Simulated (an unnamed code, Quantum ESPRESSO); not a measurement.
# Quantum ESPRESSO and the unnamed code on the carriers of CeO2, part 2 of 4

Wanted: the same band-edge quantities of CeO2 from two programs at one cell.

Quantum ESPRESSO 7.5 and the unnamed code; DFT PBE, scalar-relativistic, plane waves, SSSP efficiency pseudopotentials (the session's first sound run).

So far. Step 2 (Ground state, Quantum ESPRESSO): At this level the gap is 1.86 eV on the k-mesh of the self-consistent run, which can miss the band edges.

## (3) Bands over the whole zone, Quantum ESPRESSO

A mesh of 18×18×18 points at fixed density shows where the extrema lie and feeds the interpolation.

File nscf.in:

```
&CONTROL
  verbosity = 'high'
  calculation = 'nscf'
  prefix      = 'x'
  outdir      = './tmp'
  pseudo_dir  = './pseudo'
/
&SYSTEM
  nbnd = 21
  ibrav       = 0
  nat         = 3
  ntyp        = 2
  ecutwfc     = 60.0
  ecutrho     = 480.0
  occupations = 'fixed'
/
&ELECTRONS
  diago_full_acc = .true.
  diago_thr_init = 1.0d-9
  conv_thr         = 1.0d-12
  mixing_beta      = 0.7
  electron_maxstep = 100
/
ATOMIC_SPECIES
 Ce    140.1160  Ce.upf
 O      15.9990  O.upf
CELL_PARAMETERS angstrom
     0.000000000    2.734459419    2.734459419
     2.734459419    0.000000000    2.734459419
     2.734459419    2.734459419    0.000000000
ATOMIC_POSITIONS crystal
 Ce     0.000000000   0.000000000   0.000000000
 O      0.250000000   0.250000000   0.250000000
 O      0.750000000   0.750000000   0.750000000
K_POINTS automatic
 18 18 18 0 0 0
```

Launch:

```sh
$ OMP_NUM_THREADS=1 mpirun -n 4 pw.x -nk 4 -in nscf.in > nscf.out
```

The program printed:

```text
[banner, memory and clock lines left out]
Program PWSCF v.7.5

     file Ce.upf: wavefunction(s)  6S 0P 5D 0D 4F 0F renormalized
     file O.upf: wavefunction(s)  2P renormalized

     Atomic positions and unit cell read from directory:
     ./tmp/x.save/

     Message from routine setup:
     using ibrav=0 with symmetry is DISCOURAGED, use correct ibrav instead

     G-vector sticks info

     bravais-lattice index     =            0
     lattice parameter (alat)  =       7.3078  a.u.
     unit-cell volume          =     275.9568 (a.u.)^3
     number of atoms/cell      =            3
     number of atomic types    =            2
     number of electrons       =        24.00
     number of Kohn-Sham states=           21
     kinetic-energy cutoff     =      60.0000  Ry
     charge density cutoff     =     480.0000  Ry
     Exchange-correlation= SLA  PW   PBX  PBC
                           (   1   4   3   4   0   0   0)

     celldm(1)=   7.307778  celldm(2)=   0.000000  celldm(3)=   0.000000
     celldm(4)=   0.000000  celldm(5)=   0.000000  celldm(6)=   0.000000

     crystal axes: (cart. coord. in units of alat)
               a(1) = (   0.000000   0.707107   0.707107 )
               a(2) = (   0.707107   0.000000   0.707107 )
               a(3) = (   0.707107   0.707107   0.000000 )

     reciprocal axes: (cart. coord. in units 2 pi/alat)
               b(1) = ( -0.707107  0.707107  0.707107 )
               b(2) = (  0.707107 -0.707107  0.707107 )
               b(3) = (  0.707107  0.707107 -0.707107 )

     PseudoPot. # 1 for Ce read from file:
     ./pseudo/Ce.upf
     Pseudo is Projector augmented-wave + core cor, Zval = 12.0
     Shape of augmentation charge: BESSEL
     Using radial grid of 1102 points,  8 beta functions with:
                l(1) =   0
                l(2) =   0
                l(3) =   1
                l(4) =   1
                l(5) =   2
                l(6) =   2
                l(7) =   3
                l(8) =   3
     Q(r) pseudized with 0 coefficients

     PseudoPot. # 2 for O  read from file:
     ./pseudo/O.upf
     Pseudo is Projector augmented-wave + core cor, Zval =  6.0
     Shape of augmentation charge: BESSEL
     Using radial grid of 1095 points,  4 beta functions with:
                l(1) =   0
                l(2) =   0
                l(3) =   1
                l(4) =   1
     Q(r) pseudized with 0 coefficients

     atomic species   valence    mass     pseudopotential
     Ce               12.00   140.11600     Ce( 1.00)
     O                 6.00    15.99900     O ( 1.00)

     48 Sym. Ops., with inversion, found

   Cartesian axes

     site n.     atom                  positions (alat units)
         1        Ce     tau(   1) = (   0.0000000   0.0000000   0.0000000  )
         2        O      tau(   2) = (   0.3535534   0.3535534   0.3535534  )
         3        O      tau(   3) = (   1.0606602   1.0606602   1.0606602  )

   Crystallographic axes

     site n.     atom                  positions (cryst. coord.)
         1        Ce     tau(   1) = (  0.0000000  0.0000000  0.0000000  )
         2        O      tau(   2) = (  0.2500000  0.2500000  0.2500000  )
         3        O      tau(   3) = (  0.7500000  0.7500000  0.7500000  )

     number of k points=   195
                       cart. coord. in units 2pi/alat
        k(    1) = (   0.0000000   0.0000000   0.0000000), wk =   0.0003429
        k(    2) = (   0.0392837   0.0392837  -0.0392837), wk =   0.0027435
        k(    3) = (   0.0785674   0.0785674  -0.0785674), wk =   0.0027435
        k(    4) = (   0.1178511   0.1178511  -0.1178511), wk =   0.0027435
        k(    5) = (   0.1571348   0.1571348  -0.1571348), wk =   0.0027435
        k(    6) = (   0.1964186   0.1964186  -0.1964186), wk =   0.0027435
        [...]

                       cryst. coord.
        k(    1) = (   0.0000000   0.0000000   0.0000000), wk =   0.0003429
        k(    2) = (  -0.0000000  -0.0000000   0.0555556), wk =   0.0027435
        k(    3) = (  -0.0000000  -0.0000000   0.1111111), wk =   0.0027435
        k(    4) = (   0.0000000   0.0000000   0.1666667), wk =   0.0027435
        k(    5) = (  -0.0000000  -0.0000000   0.2222222), wk =   0.0027435
        k(    6) = (  -0.0000000  -0.0000000   0.2777778), wk =   0.0027435
        [...]

     Dense  grid:    48869 G-vectors     FFT dimensions: (  54,  54,  54)

     Smooth grid:    17261 G-vectors     FFT dimensions: (  40,  40,  40)

     The potential is recalculated from file :
     ./tmp/x.save/charge-density

     Starting wfcs are   40 randomized atomic wfcs
     Checking if some PAW data can be deallocated...
       PAW data deallocated on    2 nodes for type:  1
       PAW data deallocated on    2 nodes for type:  2

     Band Structure Calculation
     Davidson diagonalization with overlap

     Computing kpt #:     1  of    49 on this pool

     Computing kpt #:     2  of    49 on this pool

     Computing kpt #:     3  of    49 on this pool

     Computing kpt #:     4  of    49 on this pool

     Computing kpt #:     5  of    49 on this pool

     Computing kpt #:     6  of    49 on this pool

     Computing kpt #:     7  of    49 on this pool

     Computing kpt #:     8  of    49 on this pool

     Computing kpt #:     9  of    49 on this pool

     Computing kpt #:    10  of    49 on this pool

     Computing kpt #:    11  of    49 on this pool

     Computing kpt #:    12  of    49 on this pool

     Computing kpt #:    13  of    49 on this pool

     Computing kpt #:    14  of    49 on this pool

     Computing kpt #:    15  of    49 on this pool

     Computing kpt #:    16  of    49 on this pool

[...]
Computing kpt #:    42  of    49 on this pool

     Computing kpt #:    43  of    49 on this pool

     Computing kpt #:    44  of    49 on this pool

     Computing kpt #:    45  of    49 on this pool

     Computing kpt #:    46  of    49 on this pool

     Computing kpt #:    47  of    49 on this pool

     Computing kpt #:    48  of    49 on this pool

     Computing kpt #:    49  of    49 on this pool

     ethr =  1.00E-09,  avg # of iterations = 28.9

     End of band structure calculation

          k = 0.0000 0.0000 0.0000 (  2109 PWs)   bands (ev):

   -22.0292  -5.8002  -4.8433  -4.2041  -4.2041  -4.2041   6.7688   6.7688
     6.7688   9.9002   9.9002   9.9002  12.6161  12.6161  12.6161  12.8389
    13.2442  13.2442  13.2442  16.4941  16.4941

          k = 0.0393 0.0393-0.0393 (  2130 PWs)   bands (ev):

   -22.0239  -5.9285  -4.8645  -4.2109  -4.2109  -4.0735   6.7973   6.7973
     6.8456   9.8696   9.8883   9.8883  12.6137  12.6137  12.6164  12.8428
    13.2147  13.2238  13.2238  16.5392  16.5392

          k = 0.0786 0.0786-0.0786 (  2139 PWs)   bands (ev):

   -22.0086  -6.2214  -4.9367  -4.2305  -4.2305  -3.7603   6.8792   6.8792
     7.0658   9.7869   9.8551   9.8551  12.6060  12.6060  12.6171  12.8547
    13.1348  13.1730  13.1730  16.6596  16.6596

          k = 0.1179 0.1179-0.1179 (  2151 PWs)   bands (ev):

   -21.9849  -6.5641  -5.0512  -4.2602  -4.2602  -3.3762   7.0033   7.0033
     7.4001   9.6737   9.8080   9.8080  12.5913  12.5913  12.6182  12.8714
    13.0253  13.1152  13.1152  16.8193  16.8193

     [... levels at further points cut ...]
          k =-0.7071 0.3143-0.0000 (  2180 PWs)   bands (ev):

   -21.7868  -7.5030  -7.1638  -4.7652  -2.7521  -2.2459   7.5578   8.3088
     9.3970   9.4715   9.7877   9.8513  12.3842  12.4820  12.4921  12.6828
    12.7540  12.7586  13.4689  16.6913  17.9677

     highest occupied, lowest unoccupied level (ev):    10.4663   12.3163

     XML data file, pseudopotentials, collected wavefunctions
```

This step gave:

```yaml
gap_on_the_band_mesh: 1.85 eV
```

## (4) Effective masses, Quantum ESPRESSO

The curvature is taken from levels at small steps around each extremum, in 13 directions and at two step lengths.

bands.in, as its differences from nscf.in of step 3:

```diff
@@ -2,3 +2,3 @@
   verbosity = 'high'
-  calculation = 'nscf'
+  calculation = 'bands'
   prefix      = 'x'
@@ -34,3 +34,12 @@
  O      0.750000000   0.750000000   0.750000000
-K_POINTS automatic
- 18 18 18 0 0 0
+K_POINTS crystal
+ 159
+   0.000000000  0.000000000 -0.500000000 1
+   0.000000000  0.017408109 -0.482591891 1
+   0.017408109  0.000000000 -0.482591891 1
+   0.017408109  0.017408109 -0.500000000 1
+   0.012309392  0.012309392 -0.475381216 1
+  -0.012309392  0.012309392 -0.500000000 1
+   0.012309392  0.024618784 -0.487690608 1
+  -0.012309392  0.000000000 -0.487690608 1
+      [... 151 more points cut here ...]
```

Launch:

```sh
$ OMP_NUM_THREADS=1 mpirun -n 4 pw.x -nk 4 -in bands.in > bands.out
```

The program printed:

```text
[banner, memory and clock lines left out]
Program PWSCF v.7.5

     file Ce.upf: wavefunction(s)  6S 0P 5D 0D 4F 0F renormalized
     file O.upf: wavefunction(s)  2P renormalized

     Atomic positions and unit cell read from directory:
     ./tmp/x.save/

     Message from routine setup:
     using ibrav=0 with symmetry is DISCOURAGED, use correct ibrav instead

     G-vector sticks info

     bravais-lattice index     =            0
     lattice parameter (alat)  =       7.3078  a.u.
     unit-cell volume          =     275.9568 (a.u.)^3
     number of atoms/cell      =            3
     number of atomic types    =            2
     number of electrons       =        24.00
     number of Kohn-Sham states=           21
     kinetic-energy cutoff     =      60.0000  Ry
     charge density cutoff     =     480.0000  Ry
     Exchange-correlation= SLA  PW   PBX  PBC
                           (   1   4   3   4   0   0   0)

     celldm(1)=   7.307778  celldm(2)=   0.000000  celldm(3)=   0.000000
     celldm(4)=   0.000000  celldm(5)=   0.000000  celldm(6)=   0.000000

     crystal axes: (cart. coord. in units of alat)
               a(1) = (   0.000000   0.707107   0.707107 )
               a(2) = (   0.707107   0.000000   0.707107 )
               a(3) = (   0.707107   0.707107   0.000000 )

     reciprocal axes: (cart. coord. in units 2 pi/alat)
               b(1) = ( -0.707107  0.707107  0.707107 )
               b(2) = (  0.707107 -0.707107  0.707107 )
               b(3) = (  0.707107  0.707107 -0.707107 )

     PseudoPot. # 1 for Ce read from file:
     ./pseudo/Ce.upf
     Pseudo is Projector augmented-wave + core cor, Zval = 12.0
     Shape of augmentation charge: BESSEL
     Using radial grid of 1102 points,  8 beta functions with:
                l(1) =   0
                l(2) =   0
                l(3) =   1
                l(4) =   1
                l(5) =   2
                l(6) =   2
                l(7) =   3
                l(8) =   3
     Q(r) pseudized with 0 coefficients

     PseudoPot. # 2 for O  read from file:
     ./pseudo/O.upf
     Pseudo is Projector augmented-wave + core cor, Zval =  6.0
     Shape of augmentation charge: BESSEL
     Using radial grid of 1095 points,  4 beta functions with:
                l(1) =   0
                l(2) =   0
                l(3) =   1
                l(4) =   1
     Q(r) pseudized with 0 coefficients

     atomic species   valence    mass     pseudopotential
     Ce               12.00   140.11600     Ce( 1.00)
     O                 6.00    15.99900     O ( 1.00)

     48 Sym. Ops., with inversion, found

   Cartesian axes

     site n.     atom                  positions (alat units)
         1        Ce     tau(   1) = (   0.0000000   0.0000000   0.0000000  )
         2        O      tau(   2) = (   0.3535534   0.3535534   0.3535534  )
         3        O      tau(   3) = (   1.0606602   1.0606602   1.0606602  )

   Crystallographic axes

     site n.     atom                  positions (cryst. coord.)
         1        Ce     tau(   1) = (  0.0000000  0.0000000  0.0000000  )
         2        O      tau(   2) = (  0.2500000  0.2500000  0.2500000  )
         3        O      tau(   3) = (  0.7500000  0.7500000  0.7500000  )

     number of k points=   159
                       cart. coord. in units 2pi/alat
        k(    1) = (  -0.3535534  -0.3535534   0.3535534), wk =   0.0125786
        k(    2) = (  -0.3289346  -0.3535534   0.3535534), wk =   0.0125786
        k(    3) = (  -0.3535534  -0.3289346   0.3535534), wk =   0.0125786
        k(    4) = (  -0.3535534  -0.3535534   0.3781722), wk =   0.0125786
        k(    5) = (  -0.3361453  -0.3361453   0.3535534), wk =   0.0125786
        k(    6) = (  -0.3361453  -0.3709615   0.3535534), wk =   0.0125786
        [...]

                       cryst. coord.
        k(    1) = (  -0.0000000  -0.0000000  -0.5000000), wk =   0.0125786
        k(    2) = (  -0.0000000   0.0174081  -0.4825919), wk =   0.0125786
        k(    3) = (   0.0174081  -0.0000000  -0.4825919), wk =   0.0125786
        k(    4) = (   0.0174081   0.0174081  -0.5000000), wk =   0.0125786
        k(    5) = (   0.0123094   0.0123094  -0.4753812), wk =   0.0125786
        k(    6) = (  -0.0123094   0.0123094  -0.5000000), wk =   0.0125786
        [...]

     Dense  grid:    48869 G-vectors     FFT dimensions: (  54,  54,  54)

     Smooth grid:    17261 G-vectors     FFT dimensions: (  40,  40,  40)

     The potential is recalculated from file :
     ./tmp/x.save/charge-density

     Starting wfcs are   40 randomized atomic wfcs
     Checking if some PAW data can be deallocated...
       PAW data deallocated on    2 nodes for type:  1
       PAW data deallocated on    2 nodes for type:  2

     Band Structure Calculation
     Davidson diagonalization with overlap

     Computing kpt #:     1  of    40 on this pool

     Computing kpt #:     2  of    40 on this pool

     Computing kpt #:     3  of    40 on this pool

     Computing kpt #:     4  of    40 on this pool

     Computing kpt #:     5  of    40 on this pool

     Computing kpt #:     6  of    40 on this pool

     Computing kpt #:     7  of    40 on this pool

     Computing kpt #:     8  of    40 on this pool

     Computing kpt #:     9  of    40 on this pool

     Computing kpt #:    10  of    40 on this pool

     Computing kpt #:    11  of    40 on this pool

     Computing kpt #:    12  of    40 on this pool

     Computing kpt #:    13  of    40 on this pool

     Computing kpt #:    14  of    40 on this pool

     Computing kpt #:    15  of    40 on this pool

     Computing kpt #:    16  of    40 on this pool

[...]
Computing kpt #:    33  of    40 on this pool

     Computing kpt #:    34  of    40 on this pool

     Computing kpt #:    35  of    40 on this pool

     Computing kpt #:    36  of    40 on this pool

     Computing kpt #:    37  of    40 on this pool

     Computing kpt #:    38  of    40 on this pool

     Computing kpt #:    39  of    40 on this pool

     Computing kpt #:    40  of    40 on this pool

     ethr =  1.00E-09,  avg # of iterations = 29.3

     End of band structure calculation

          k =-0.3536-0.3536 0.3536 (  2138 PWs)   bands (ev):

   -21.8478  -7.8072  -5.6235  -4.4204  -4.4204  -1.8493   7.6230   7.6230
     9.2200   9.2822   9.6923   9.6923  12.3163  12.4841  12.4841  12.6247
    13.0954  13.0954  13.1655  17.1967  17.1967

          k =-0.3289-0.3536 0.3536 (  2150 PWs)   bands (ev):

   -21.8478  -7.8039  -5.6400  -4.4205  -4.4025  -1.8547   7.6256   7.6265
     9.2136   9.2660   9.6876   9.7141  12.3180  12.4843  12.4846  12.6248
    13.0924  13.0935  13.1653  17.1893  17.2017

          k =-0.3536-0.3289 0.3536 (  2150 PWs)   bands (ev):

   -21.8478  -7.8039  -5.6400  -4.4205  -4.4025  -1.8547   7.6256   7.6265
     9.2136   9.2660   9.6876   9.7141  12.3180  12.4843  12.4846  12.6248
    13.0924  13.0935  13.1653  17.1893  17.2017

          k =-0.3536-0.3536 0.3782 (  2150 PWs)   bands (ev):

   -21.8478  -7.8039  -5.6400  -4.4205  -4.4025  -1.8547   7.6256   7.6265
     9.2136   9.2660   9.6876   9.7141  12.3180  12.4843  12.4846  12.6248
    13.0924  13.0935  13.1653  17.1893  17.2017

     [... levels at further points cut ...]
          k = 0.0284-0.4073 0.3505 (  2168 PWs)   bands (ev):

   -21.8347  -7.3990  -6.8090  -4.4671  -2.9772  -2.5810   7.9364   8.1711
     8.4395   9.2299   9.2479  10.4541  12.4006  12.5309  12.6242  12.6803
    12.7620  12.8369  13.2092  16.6096  17.6516

     XML data file, pseudopotentials, collected wavefunctions
```

Numbers from this step:

- gap: 1.847 eV
- least direct gap at the extrema: 1.932 eV

Principal masses from central differences at 0.008 and 0.03 1/Å; none where several bands meet, where no mass tensor could be fitted or where the gap at the point is too small for a parabola; 0.04 and 0.08 1/Å away from Γ, extrapolated to zero step, since the plane-wave count jumps with k. Band extrema:

| band | point | k1 | k2 | k3 | valleys in the zone | degeneracy | E - E_VBM (eV) | direct gap there (eV) | m1 (m_e) | m2 (m_e) | m3 (m_e) | DOS mass of one valley (m_e) | conductivity mass (m_e) | non-parabolicity (1/eV) |
| --- | --- | --- | --- | --- | --- | --- | --- | --- | --- | --- | --- | --- | --- | --- |
| conduction | L | 0 | 0 | -0.5 | 4 | 1 | 1.847 | 2.624 | 1.46 | 11.6 | 11.6 | 5.79 | 3.49 | - |
| conduction | X | 0 | -0.5 | -0.5 | 3 | 1 | 1.886 | 2.458 | 2.68 | 2.68 | 9.75 | 4.13 | 3.54 | - |
| valence | Γ-K 0.71 | 0 | 0.2679 | -0.2679 | 12 | 1 | 0 | 1.932 | 1.1 | 1.43 | 2.09 | 1.48 | 1.43 | - |

Cartesian directions of the cell. Directional masses, by row:

| band | point | branch from the edge | offset from the edge (eV) | m along 100 (m_e) | m along 010 (m_e) | m along 001 (m_e) | m along 110 (m_e) | m along 101 (m_e) | m along 011 (m_e) | m along 111 (m_e) |
| --- | --- | --- | --- | --- | --- | --- | --- | --- | --- | --- |
| conduction | L | 1 | 0 | 3.49 | 3.49 | 3.49 | 2.06 | 11.6 | 11.6 | 6.52 |
| conduction | X | 1 | 0 | 9.8 | 2.68 | 2.68 | 4.2 | 4.2 | 2.69 | 3.54 |
| conduction | X | 2 | 0.0858 | 3.56 | - | - | 10.6 | 11 | - | 47.4 |
| conduction | X | 3 | 0.0858 | 3.56 | 19 | 17.9 | 6.03 | 5.91 | 15.8 | 7.36 |
| valence | Γ-K 0.71 | 1 | 0 | 1.09 | 1.69 | 1.69 | 1.33 | 1.33 | 2.11 | 1.6 |

The refined gap is 1.847 eV, 9 meV under the value on the ground-state mesh, which misses an extremum. Spin–orbit coupling is left out, and with these heavy atoms it can move the edges and change the masses.

(Continued in part 3 of 4.)

[Launcher and loader lines and one remark on files are left out of these logs.]

[Logs are printed without paths, hosts, clocks, repeated set-up lines and the standing remarks that a program may print on its own settings, such as how far it seeks lower states.]

[Hosts, paths, dates, database ids (printed as entryN), source tags and the programs' standing remarks are cut or masked in the printed files.]
